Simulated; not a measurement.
# Cr (Chromium): which magnetic order is lowest

A self-consistent run ends on one state, which hangs on the start. Several orders of Cr (Chromium) are therefore started and their energies compared.

Method: PBE; plane-wave spin-polarised DFT, collinear, default PAW files, self-consistent single point.

Most raw output is cut from this account.

### Step 1. Set-up

The structure is cubic, space group Im-3m (No. 229). Conventional cell: a = 2.884 Å, b = 2.884 Å, c = 2.884 Å, α = 90.00°, β = 90.00°, γ = 90.00°. Cr has 8 Cr at 2.50 Å nearest.

### Step 2. Run 1 (ferro +)

The first start has every moment pointing the same way.

Contents of input.yaml:

```yaml
crystal:
  lattice:
    - [-1.44195, 1.44195, 1.44195]
    - [1.44195, -1.44195, 1.44195]
    - [1.44195, 1.44195, -1.44195]
  atoms:
    - { symbol: Cr, position: [0.0, 0.0, 0.0], spin: 2.5 }
magnetization:
  spin_polarized: true
kpoints:
  mp_grid: { grid: [16, 16, 16] }
hamiltonian:
  xc: pbe
scf:
  occupations: { method: fermi_dirac, width: 0.05 }
checkpoint:
  write: ground.run
  compress: false
  write_wavefunctions: false
  write_every: 100000
```

Run with:

```bash
dft run input.yaml --threads 2 --pin off --max-ram 5120MiB --backend cpu --events-out ev --progress --plain --runs-dir out
```

It took 1.7 s on 2 threads of Arm Neoverse V2, shared host; peak memory 0.28 GiB.

The site moment vanishes on all atoms.

The run ends non-magnetic by the rule used here (no moment over 0.15 μB; the largest is 0.000).

### Step 3. Start 2: antiferro q=(1/2,1/2,1/2) +−

Wavevectors q are in fractions of the reciprocal vectors of the first cell as typed.

Opposed moments come next; the k mesh has the same density, so that energies compare.

The cell is doubled to 2 atoms to hold this order.

input.yaml, the sections that differ from step 2:

```yaml
crystal:
  lattice:
    - [-2.8839, 2.8839, 2.8839]
    - [0.0, 0.0, 2.8839]
    - [0.0, 2.8839, 0.0]
  atoms:
    - { symbol: Cr, position: [0.0, 0.0, 0.0], spin: 2.5 }
    - { symbol: Cr, position: [0.5, 0.0, 0.0], spin: -2.5 }
kpoints:
  mp_grid: { grid: [8, 16, 16] }
# magnetization, hamiltonian, scf, checkpoint: as in step 2
```

The job ended after 2.5 s (2 threads; peak memory 0.35 GiB; 4.6 s of CPU time).

Site moment by atom:

| atom | site moment (μB) |
| --- | --- |
| Cr1 | 1.13 |
| Cr2 | -1.13 |

The run ends antiferromagnetic, with moments up to 1.13 μB, 20.1 meV an atom below the first run in free energy.

### Step 4. Start 3: antiferro q=(0,0,1/2) +−

The density is converged from the given moments; the state reached depends on that start.

The cell is doubled to 2 atoms to hold this order.

This run holds the same structure in another cell (a 4.995 → 2.498 Å, b 2.884 → 2.498 Å, c 2.884 → 4.995 Å, α 90.0 → 109.5°, β 54.7 → 109.5°, γ 54.7 → 109.5°).

input.yaml, the sections that differ from step 3:

```yaml
crystal:
  lattice:
    - [-1.44195, 1.44195, 1.44195]
    - [1.44195, -1.44195, 1.44195]
    - [2.8839, 2.8839, -2.8839]
  atoms:
    - { symbol: Cr, position: [0.0, 0.0, 0.0], spin: 2.5 }
    - { symbol: Cr, position: [0.0, 0.0, 0.5], spin: -2.5 }
kpoints:
  mp_grid: { grid: [16, 16, 8] }
# magnetization, hamiltonian, scf, checkpoint: as in step 3
```

Run time: 14 s. Hardware: 2 threads; peak memory 0.61 GiB; 27 s of CPU time.

The site moment vanishes on all atoms.

The run ends non-magnetic by the rule used here (no moment over 0.15 μB; the largest is 0.000).

### Step 5. Energies of the orders

Lowest of the starts tried; no proof of the ground state; «order kept» is no where a typed moment turned over or fell under 0.15 μB. Ranking, by row:

| typed order | final state | order kept | energy over the lowest (meV an atom) | energy (meV a magnetic atom) | largest moment (μB) | net moment (μB a cell) | atoms |
| --- | --- | --- | --- | --- | --- | --- | --- |
| antiferro q=(1/2,1/2,1/2) +- | antiferromagnetic | yes | 0 | 0 | 1.13 | 0 | 2 |
| antiferro q=(0,0,1/2) +- | non-magnetic | no | 20.09 | 20.09 | 0 | 0 | 2 |
| ferro + | non-magnetic | no | 20.09 | 20.09 | 0 | 0 | 1 |

### Step 6. Summary of results

```json
{
  "lowest state found": "antiferromagnetic (typed antiferro q=(1/2,1/2,1/2) +−)",
  "largest site moment in that state": "1.13 μB",
  "net moment a cell in that state": "0 μB",
  "next state": "non-magnetic, 20.1 meV a magnetic atom higher"
}
```

What this shows: Of the runs that finished, the antiferromagnetic state from the start «antiferro q=(1/2,1/2,1/2) +−» lies lowest, with moments up to 1.13 μB, 20 meV a magnetic atom below the next, a non-magnetic state. That difference is the free energy gained by forming the moments at this smearing; at zero width it is larger. 2 of 3 starts lost or turned typed moments, so their energies belong to the state reached, not the one typed.

What this leaves open: Only free energies at a smearing of 0.05 eV are compared; with states at the Fermi level the differences shift at zero width. Only 2 distinct end states were reached, which is no proof of the ground state: further patterns and wavevectors are not in the ranking. The cell is a database entry; whether it is the phase that this substance takes at low temperature was not checked, so the results belong to this structure alone.

[Logs and program files are shortened in this print: banners, set-up blocks, solver, clock and traceback lines can be left out without a mark of their own.]

[Logs are printed without paths, hosts, clocks, repeated set-up lines and the standing remarks that a program may print on its own settings, such as how far it seeks lower states.]

[Hosts, paths, dates, database ids (printed as entryN), source tags and the programs' standing remarks are cut or masked in the printed files.]

[Where a cell is said to come from a database of computed structures, the database is the Materials Project.]
